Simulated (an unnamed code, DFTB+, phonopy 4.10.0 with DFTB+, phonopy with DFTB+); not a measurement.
# B2W (P6/mmm): a ladder of cost for phonons, part 2 of 3

What does a cheap method lose on the vibrations of B2W (P6/mmm)?

unnamed code; DFT PBE, scalar-relativistic, plane waves, PAW (first level; the others are named where they enter).

So far. Step 2 (A probe with smearing): No gap opens on this mesh, so smearing is kept; the start stands at 38 GPa. Step 5 (Tight relaxation): The pressure is down to 2.4e-4 GPa, small enough for phonons. The relaxed cell has a = 3.021, c = 3.363 Å (conventional setting).

### Step 6. Linear response in the unnamed code

Linear response needs no supercell and no finite shift, so it serves as the reference.

File input.yaml:

```yaml
crystal:
  lattice:
    - [3.0210689164, 0.0, 0.0]
    - [-1.5105344582, 2.6163224282, 0.0]
    - [0.0, 0.0, 3.3628147836]
  atoms:
    - { symbol: B, position: [0.3333333333, 0.6666666667, 0.5] }
    - { symbol: B, position: [0.6666666667, 0.3333333333, 0.5] }
    - { symbol: W, position: [0.0, 0.0, 0.0] }
kpoints:
  mp_grid: { grid: [15, 15, 12] }
hamiltonian:
  xc: pbe
scf:
  occupations: { method: methfessel_paxton, width: 0.15 }
output:
  eigenvalues: true
phonons:
  method: dfpt
  qmesh: [3, 3, 3]
  temperatures: { t_max: 1000, t_step: 50 }
  qpath:
    path:
      - [[0.0, 0.0, 0.0], [0.5, 0.0, 0.0], [0.33333333, 0.33333333, 0.0], [0.0, 0.0, 0.0], [0.0, 0.0, 0.5], [0.5, 0.0, 0.5], [0.33333333, 0.33333333, 0.5], [0.0, 0.0, 0.5]]
      - [[0.5, 0.0, 0.5], [0.5, 0.0, 0.0]]
      - [[0.33333333, 0.33333333, 0.5], [0.33333333, 0.33333333, 0.0]]
    npoints: 12
```

Started as:

```console
> dft run input.yaml --threads 2 --pin off --max-ram 5120MiB --backend cpu --events-out ev --progress --plain --runs-dir out
```

Numbers of over 12 decimals in the logs are rounded to 6 here.

The program printed:

```text
Warning: phonons: the dynamical matrix that this run interpolates holds no multipole term above the dipole-dipole one, and a site of this crystal is no centre of inversion, so its interpolated transverse optical and acoustic branches and sound speeds can stay off near Gamma, and the density of states and the thermodynamics with them. What a run solves at a wave vector of phonons.qpoints, Gamma apart, where the deck admits one, is free of this, and under fd what a larger phonons.supercell samples
[...]
Crystal: 3 atoms, lattice volume = 26.580 Å³
Basis set: ecut = 420 eV, 527 PW (Γ), exchange–correlation on 48×48×48 points (8 copies of the dense FFT grid, shifted against one another)
Bands: 14, of which v1, the nominal top of the filled ones, is band 10 counted from 1 (9 counted from 0)
Symmetry: 24 space group operations
k-points: 189 of 2700
[...]
SCF iter   1: F=—  HF=-10696.899081 eV  |F-HF|=—  |Δ(HF+E_count)|=         —  Δρ=4.39e-3  dr2=6.75e-3  ethr=1.77e-3  ⟨swp⟩=5.0  Hψ=13699  notcnv=0
[...]
SCF iter   7: F=-10696.897803 eV  HF=-10696.897803 eV  |F-HF|=1.82e-12  |Δ(HF+E_count)|=  8.91e-11  S|Δr|=    0.00e0  Δρ=1.08e-7  dr2=2.75e-12  ethr=1.00e-12  ⟨swp⟩=6.4  Hψ=11994  notcnv=0
[...]
SCF 1 converged in 7 iterations: F = -10696.897803 eV  dr2 = 2.75e-12
[...]
SCF iter   1: F=—  HF=-10696.897802 eV  |F-HF|=—  |Δ(HF+E_count)|=         —  Δρ=2.53e-7  dr2=2.43e-11  ethr=1.46e-8  ⟨swp⟩=3.6  Hψ=21656  notcnv=0
eigensolver tolerance schedule: the retry pair's looser diagonalisation over-reported the residual by 119760.08 of it (diagonalisation noise at 1.29 of the residual, at the tolerance the schedule requests for it); recorded, not acted on — ethr = c·dr2/N_el stays at c = 1.0e-1
[...]
SCF iter   2: F=—  HF=-10696.897803 eV  |F-HF|=—  |Δ(HF+E_count)|=   6.98e-7  S|Δr|=    0.00e0  Δρ=1.44e-7  dr2=5.84e-12  ethr=1.00e-12  ⟨swp⟩=3.1  Hψ=12004  notcnv=0
SCF iter   3: F=-10696.897803 eV  HF=-10696.897803 eV  |F-HF|=5.46e-12  |Δ(HF+E_count)|=  3.64e-12  S|Δr|=    0.00e0  Δρ=8.73e-8  dr2=1.95e-12  ethr=1.00e-12  ⟨swp⟩=1.0  Hψ=6048  notcnv=0
SCF 2 converged in 3 iterations: F = -10696.897803 eV  dr2 = 1.95e-12
phonons: the bands overlap, so this run is a metal and interpolates without the dipole-dipole term. If the crystal is really an insulator or semiconductor, its LO-TO splitting is missing
NSCF: frozen V_eff on 189 k-points
[...]
DFPT response loops at q = (0, 0, 0) (fractional): preconditioner auto → Kerker (q_TF=auto, 2.602 Å⁻¹) (partly filled bands, converged f_vac=0.000); β = 1.00, the filter's whole step (`scf.mixing.beta` (0.50) is not read by the response loops under this deck's `scf.mixing.preconditioner`; to damp them name `kerker` or `kerker_dos`, under which they read `scf.mixing.beta`, and type it under 1.00, their step now; both keys bind the ground state too); Broyden in place of MSR1
[...]
SCF converged after 7 iterations
[...]
Free energy (F): -10696.897803 eV
[...]
Internal energy: -10696.897279 eV  (E = F + TS)
E sigma→0 (E₀):  -10696.897672 eV
Entropy (-TS):   -0.000524 eV (-0.175 meV/atom)
Fermi energy:    20.380308 eV
[...]
--- Band table (eV; the first three rows and the last of 189) ---
  k-point 0: bands = [... 6 lower, 15.5753, 15.5753, 16.0077, 20.8789, 20.8789, 22.7168, 22.7168, 24.6067]
  k-point 1: bands = [... 6 lower, 15.6531, 15.6531, 16.4844, 20.5261, 20.5261, 22.4886, 22.4886, 25.1376]
  k-point 2: bands = [... 6 lower, 15.8856, 15.8856, 17.2488, 19.8239, 19.8239, 21.8749, 21.8749, 25.2521]
  k-point 188: bands = [... 6 lower, 13.1337, 15.0325, 15.0325, 21.5343, 23.5418, 24.4691, 24.4691, 24.9020]
--- Phonons (Γ-DFPT): 4 representative perturbations + reference (Σ response iterations 12) ---
  ASR residual: 4.763e-5 → 0.000e0 eV/Å²; symmetrization residual: 7.434e-7 eV/Å²
  ASR residual per site (eV/Å²): 4.05e-5 4.05e-5 4.76e-5
  Γ frequencies (cm⁻¹): 0.00 0.00 0.00 178.48 178.48 426.36 498.71 833.41 833.41
--- Phonons (arbitrary-q DFPT): 6 irreducible q on the 3×3×3 mesh ---
  q = [0.0000, 0.0000, 0.0000] (star 1, of the zone-centre solve; hermiticity 1.03e-7, symmetrization 1.12e-13): -0.00 -0.00 0.00 178.48 178.48 426.36 498.71 833.41 833.41
  q = [0.0000, 0.0000, 0.3333] (star 2, 4 solved perturbations in 2184 linear systems a pass and spin channel, the states on 768 of 2700 k-point pairs; hermiticity 9.13e-8, symmetrization 4.53e-11): -59.52 -59.52 69.84 348.66 348.66 429.40 516.78 810.75 810.75
  q = [0.0000, 0.3333, 0.0000] (star 6, 6 solved perturbations on 840 of 2700 k-point pairs; hermiticity 9.53e-8, symmetrization 5.08e-12): 50.74 97.78 115.38 402.31 408.84 459.12 596.79 789.43 820.89
[...]
sum rule: each row above includes the acoustic sum rule's correction from the zone centre's row sums; it moved no ω² by more than (1.01 cm⁻¹)²
  mesh force constants: q→R imaginary residual 1.19e-16; ASR residual 4.763e-5 → 0.000e0 eV/Å²; symmetrization residual 7.105e-15 eV/Å²
  interpolated dispersion: 111 rows × 9 modes
  density of states and harmonic sums: on the 24×24×18 q-mesh, interpolated from the force constants of a 3×3×3 supercell (no non-analytic term)
  largest difference from the sums on the solved wave vectors: F 2.20e-2 eV, S 2.57e-5 and C_V 4.58e-6 eV/K
  zero-point energy: 0.229595 eV/cell   skipped modes (ω ≤ 0): 556, of them read as no rigid motion or as one in doubt: 553 (8.821e-1 modes/cell left out, lowest -91.17 cm⁻¹)   left out of the sums: 9.80e-2 of the cell's modes: C_V's classical limit lies that fraction below 3 k_B per atom; for a crystal, a wire or a layer, F and S can be off by more, and a phonons.interpolated_qmesh denser along its periods is the remedy for the sampling
```

It took 4.7 min on 2 threads of Intel Xeon Platinum 8488C (Sapphire Rapids), shared host; peak memory 1.6 GiB; 9.2 min of CPU time.

Worked out from the results:

```
sum-rule residual before enforcement                               : 4.76e-5 eV/Å²
lowest frequency on the path                                       : -91.17 cm⁻¹
share of modes beyond 3i cm⁻¹ on the dense interpolated mesh       : 0.0981
highest optical zone-centre mode (no LO-TO term)                   : 833.4 cm⁻¹
lowest optical zone-centre mode                                    : 178.5 cm⁻¹
lowest mode on the q mesh (acoustic ones at the zone centre apart) : -91.17 cm⁻¹
```

Frequencies (cm⁻¹) at each irreducible wavevector; negative means imaginary. Frequencies by wavevector:

```tsv
q (fractions)	star	mode 1	mode 2	mode 3	mode 4	mode 5	mode 6	mode 7	mode 8	mode 9
0 0 0	1	0	0	0	178.5	178.5	426.4	498.7	833.4	833.4
0 0 0.3333	2	-59.52	-59.52	69.84	348.7	348.7	429.4	516.8	810.8	810.8
0 0.3333 0	6	50.74	97.78	115.4	402.3	408.8	459.1	596.8	789.4	820.9
0 0.3333 0.3333	12	-42.82	52.19	91.17	380.4	449.2	486.5	593.2	826.7	831.1
0.3333 0.3333 0	2	-91.17	98.78	98.78	437	437	505.1	729.9	729.9	868.6
0.3333 0.3333 0.3333	4	-48.62	92.15	92.15	481.1	481.1	553.1	688	688	827.4
```

No LO-TO term; unit eigenvectors of the mass-weighted matrix. Modes at Γ, with each element's share of the kinetic energy:

```tsv
mode	frequency (cm⁻¹)	B %	W %
1	0.0	11	89
2	0.0	11	89
3	0.0	11	89
4	178.5	89	11
5	178.5	89	11
6	426.4	89	11
7	498.7	100	0
8	833.4	100	0
9	833.4	100	0
```

Displacements in mode 5 (178.5 cm⁻¹), the largest set to 1:
```
B1   1.00  0.00  0.00
B2   1.00  0.00  0.00
W3  -0.12  0.00  0.00
```

Displacements in mode 8 (833.4 cm⁻¹), the largest set to 1:
```
B1   1.00  0.00  0.00
B2  -1.00  0.00  0.00
W3   0.00  0.00  0.00
```

The lowest mode on the 3×3×3 mesh, acoustic ones at Γ apart, is imaginary, 91i cm⁻¹.

### Step 7. Forces on displaced supercells, DFTB+ GFN1-xTB

Moving one atom of a 3×3×3 supercell by 0.01 Å and reading all forces gives a row of force constants; symmetry keeps the number of cells small. Extended tight binding keeps a minimal basis and fitted matrix elements, to save cost against DFT; its parameters were fitted to molecules.

This step: GFN1-xTB tight binding, periodic (DFTB+ 25.1).

File forces.py:

```python
import os
import numpy as np
from ase.io import read, write
from ase.units import Rydberg
from ase.calculators.dftb import Dftb
from glob import glob

def calculator(label):
    return Dftb(label=label, directory=label, kpts={'size': (5, 5, 4), 'gamma': True}, Hamiltonian_='xTB', Hamiltonian_Method='GFN1-xTB', Hamiltonian_SCCTolerance=1e-8, Hamiltonian_MaxSCCIterations=200, Hamiltonian_Filling='Fermi { Temperature [K] = 1160 }', Hamiltonian_Mixer='Broyden { MixingParameter = 0.1 }')

forces = []
for name in sorted(glob('POSCAR-*')):
    atoms = read(name, format='vasp')
    atoms.calc = calculator(name.replace('POSCAR', 'disp'))
    forces.append(atoms.get_forces())
    print(name, 'energy', round(atoms.get_potential_energy(), 6), 'eV  largest force', round(float(abs(forces[-1]).max()), 5), 'eV/A', flush=True)
np.save('forces.npy', np.array(forces))
```

File POSCAR:

```
B  W 
 1.0000000000000000
     3.0210689163677262    0.0000000000000000    0.0000000000000000
    -1.5105344581838631    2.6163224281579764    0.0000000000000000
     0.0000000000000000    0.0000000000000000    3.3628147836459097
 B   W  
   2   1
Direct
  0.3333333333333333  0.6666666666666665  0.5000000000000000
  0.6666666666666665  0.3333333333333333  0.5000000000000000
 -0.0000000000000000 -0.0000000000000000  0.0000000000000000
```

File displace.py:

```python
import phonopy
from phonopy.interface.calculator import read_crystal_structure, write_supercells_with_displacements
cell, info = read_crystal_structure('POSCAR', interface_mode='vasp')
ph = phonopy.Phonopy(cell, supercell_matrix=[3, 3, 3], primitive_matrix='P')
ph.generate_displacements(distance=0.01)
write_supercells_with_displacements('vasp', ph.supercell, ph.supercells_with_displacements)
ph.save('phonopy_disp.yaml')
print(len(ph.supercells_with_displacements), 'displaced supercells of', len(ph.supercell), 'atoms')
```

Started as:

```console
> python displace.py
> OMP_NUM_THREADS=2 python forces.py
```

The program printed:

```text
POSCAR-001 energy -3726.95762 eV  largest force 0.0939 eV/A
POSCAR-002 energy -3726.957883 eV  largest force 0.06754 eV/A
```

The largest force components lie between 0.068 and 0.094 eV/Å.

### Step 8. Force constants by phonopy, DFTB+ GFN1-xTB

Forces over shifts give the constants, symmetry fills in the rest, and the drift of the forces is removed so that the acoustic modes vanish at Γ. Only wavevectors that fit the supercell are exact.

File phonons.py:

```python
import numpy as np
import phonopy

ph = phonopy.load('phonopy_disp.yaml', produce_fc=False, is_nac=False)
f = np.load('forces.npy')
ph.forces = f - f.mean(axis=1, keepdims=True)
ph.produce_force_constants()
ph.symmetrize_force_constants()
ph.run_mesh([3, 3, 3], is_gamma_center=True)
m = ph.get_mesh_dict()
for q, w, x in zip(m['qpoints'], m['weights'], m['frequencies']):
    print('q', np.round(q, 4), 'weight', w, 'THz', np.round(x, 3))
ph.run_mesh([15, 15, 15], is_gamma_center=True)
ph.run_thermal_properties(temperatures=[100, 300], cutoff_frequency=0.05)
for t, F, S, C in zip(*ph.thermal_properties.thermal_properties):
    print(f'T {t:.0f} K  F {F:.3f} kJ/mol  S {S:.3f} J/K/mol  Cv {C:.3f} J/K/mol')
```

Started as:

```console
> python phonons.py
```

The program printed:

```text
<dir> DeprecationWarning: get_mesh_dict() is deprecated. Use the mesh property to access the Mesh result object; its qpoints, weights, frequencies, eigenvectors, and group_velocities attributes replace the dict keys.
  m = ph.get_mesh_dict()
q [0. 0. 0.] weight 1 THz [-0.     0.     0.     6.455  6.455 13.324 15.786 23.061 23.061]
q [0.3333 0.     0.    ] weight 6 THz [ 1.795  2.382  2.44  10.472 12.853 14.289 15.081 20.976 22.183]
q [0.3333 0.3333 0.    ] weight 2 THz [-1.654 -1.654  2.641 12.429 13.399 13.399 19.628 19.628 22.314]
q [0.     0.     0.3333] weight 2 THz [-1.818 -1.818  3.53   8.191  8.191 11.499 16.183 22.273 22.273]
q [0.3333 0.     0.3333] weight 12 THz [-2.216 -2.103 -1.021  9.15  12.682 15.216 15.807 21.743 22.264]
q [0.3333 0.3333 0.3333] weight 4 THz [-2.256 -2.256 -1.502 14.132 15.273 15.273 17.79  17.79  21.833]
T 100 K  F 18.946 kJ/mol  S 15.542 J/K/mol  Cv 13.055 J/K/mol
T 300 K  F 13.114 kJ/mol  S 42.978 J/K/mol  Cv 40.078 J/K/mol
```

Worked out from the results:

- share of modes beyond 3i cm⁻¹ on the dense interpolated mesh: 0.1971
- lowest frequency on the path: -98.91 cm⁻¹
- highest optical zone-centre mode (no LO-TO term): 769.2 cm⁻¹
- lowest optical zone-centre mode: 215.3 cm⁻¹
- lowest mode on the q mesh (acoustic ones at the zone centre apart): -75.26 cm⁻¹

No LO-TO term; unit eigenvectors of the mass-weighted matrix. Modes at Γ, with each element's share of the kinetic energy:

```tsv
mode	frequency (cm⁻¹)	B %	W %
1	0.0	11	89
2	0.0	11	89
3	0.0	11	89
4	215.3	89	11
5	215.3	89	11
6	444.5	100	0
7	526.6	89	11
8	769.2	100	0
9	769.2	100	0
```

Displacements in mode 4 (215.3 cm⁻¹), the largest set to 1:
```
B1   1.00 -0.10  0.00
B2   1.00 -0.10  0.00
W3  -0.12  0.01  0.00
```

Displacements in mode 8 (769.2 cm⁻¹), the largest set to 1:
```
B1   1.00  0.00  0.00
B2  -1.00  0.00  0.00
W3   0.00  0.00  0.00
```

Frequencies (cm⁻¹) at each irreducible wavevector; negative means imaginary. Frequencies by wavevector:

```tsv
q (fractions)	star	mode 1	mode 2	mode 3	mode 4	mode 5	mode 6	mode 7	mode 8	mode 9
0 0 0	1	0	0	0	215.3	215.3	444.5	526.5	769.2	769.2
0.3333 0 0	6	59.88	79.46	81.4	349.3	428.7	476.6	503.1	699.7	740
0.3333 0.3333 0	2	-55.18	-55.18	88.11	414.6	446.9	446.9	654.7	654.7	744.3
0 0 0.3333	2	-60.63	-60.63	117.8	273.2	273.2	383.6	539.8	742.9	742.9
0.3333 0 0.3333	12	-73.92	-70.15	-34.06	305.2	423	507.6	527.2	725.2	742.6
0.3333 0.3333 0.3333	4	-75.26	-75.26	-50.11	471.4	509.5	509.5	593.4	593.4	728.3
```

Phonopy, no LO-TO term. Phonon branches along the path, in cm⁻¹:

```tsv
point	branch 1	branch 2	branch 3	branch 4	branch 5	branch 6	branch 7	branch 8	branch 9
Γ	0	0	0	215	215	444	527	769	769
halfway	60	69	86	310	419	438	487	723	746
M	49	67	84	385	414	474	595	663	739
halfway	-23	27	87	400	426	465	616	668	742
K	-55	-55	88	415	447	447	655	655	744
halfway	54	77	81	333	439	461	477	715	742
Γ	0	0	0	215	215	444	527	769	769
halfway	-41	-41	112	254	254	405	532	752	752
A	-78	-78	112	292	292	361	550	734	734
halfway	-91	-76	-71	293	401	448	528	746	747
L	-99	-79	-78	282	487	514	635	663	736
halfway	-89	-80	-69	369	510	522	605	632	730
H	-79	-71	-71	489	532	532	568	568	723
halfway	-91	-85	-74	337	421	449	526	740	745
A	-78	-78	112	292	292	361	550	734	734
jump to L	-99	-79	-78	282	487	514	635	663	736
halfway	-55	-29	41	338	463	473	621	665	737
M	49	67	84	385	414	474	595	663	739
jump to H	-79	-71	-71	489	532	532	568	568	723
halfway	-75	-75	33	453	489	489	615	615	734
K	-55	-55	88	415	447	447	655	655	744
```

The phonon branches as a text plot (rows in cm⁻¹):

```
    751 |**********************************     ************  ***
    715 |   **         ***             *   ******           **
    679 |     ****** **                 **     *      ******
    643 |          **                    ***          **      ***
    606 |       ***  *                  *  ** *         **** *
    570 |      *      *                *    **              *
    534 |*    *            *************  ************      *
    498 | ****         * **           * **** * **     **    **
    462 |*   ************  **        * *    * * **     ***** ****
    426 | *****************  **       *        * **      ***  ***
    389 |      ****  **        **   **          * *       **
    353 |    **        *         ***       *     * ***  **
    317 |  **           ***        *      *       * *  *
    281 | **                    **********         ****
    245 | *               **  **
    209 |*                  **
    172 |
    136 |
    100 |   * ********** *    ******                 *     *    *
     64 | ********     ***** *                      *    ***  **
     28 |**      *    *   **                       *    ***
     -8 |         *   *     ***     *                    *
    -45 |         ****         **                      **    *  *
    -81 |                        ***********************    ****
         Γ      M   K       Γ     A      L   H      A|L   M|H   K
```

The phonon density of states has structure finer than the step of the table below, so its rows give means over 50 cm⁻¹, whole bins alone (the curve runs from -108 to 802 cm⁻¹). Peaks (cm⁻¹: height): B 475.9: 0.0225, 739.3: 0.0585; W -73.9: 0.0371, 80.8: 0.0193.

Phonopy on the run's constants, 21x21x17 mesh, Gaussian sigma 6.5 cm-1. Phonon density of states against wavenumber; means over each step; values in 1/cm⁻¹/cell:

```tsv
wavenumber (cm⁻¹)	B	W
-50	6.9e-4	0.0214
0	1.4e-4	0.00465
50	5.1e-4	0.0153
100	1.6e-4	0.00612
150	0	4.0e-6
200	9.1e-5	8.0e-6
250	0.00162	6.8e-5
300	0.00801	9.8e-5
350	0.00801	1.2e-4
400	0.0105	1.3e-4
450	0.0171	2.6e-4
500	0.0196	6.9e-4
550	0.00753	1.6e-4
600	0.00576	5.2e-5
650	0.00529	4.4e-5
700	0.00894	5.5e-5
750	0.0256	9.7e-5
```

The thermal lines of the log leave the imaginary modes out and are not taken as results.

The top of the spectrum, reached at another wavevector, goes from 869 cm⁻¹ in the first level to 769 cm⁻¹ in the same cell, which was relaxed with PBE and not with GFN1-xTB.

(Part 2 of 3 ends here.)

[Host names and launcher messages were left out of these logs when they were recorded.]

[Logs are printed without paths, hosts, clocks, repeated set-up lines and the standing remarks that a program may print on its own settings, such as how far it seeks lower states.]

[Hosts, paths, dates, database ids (printed as entryN), source tags and the programs' standing remarks are cut or masked in the printed files.]
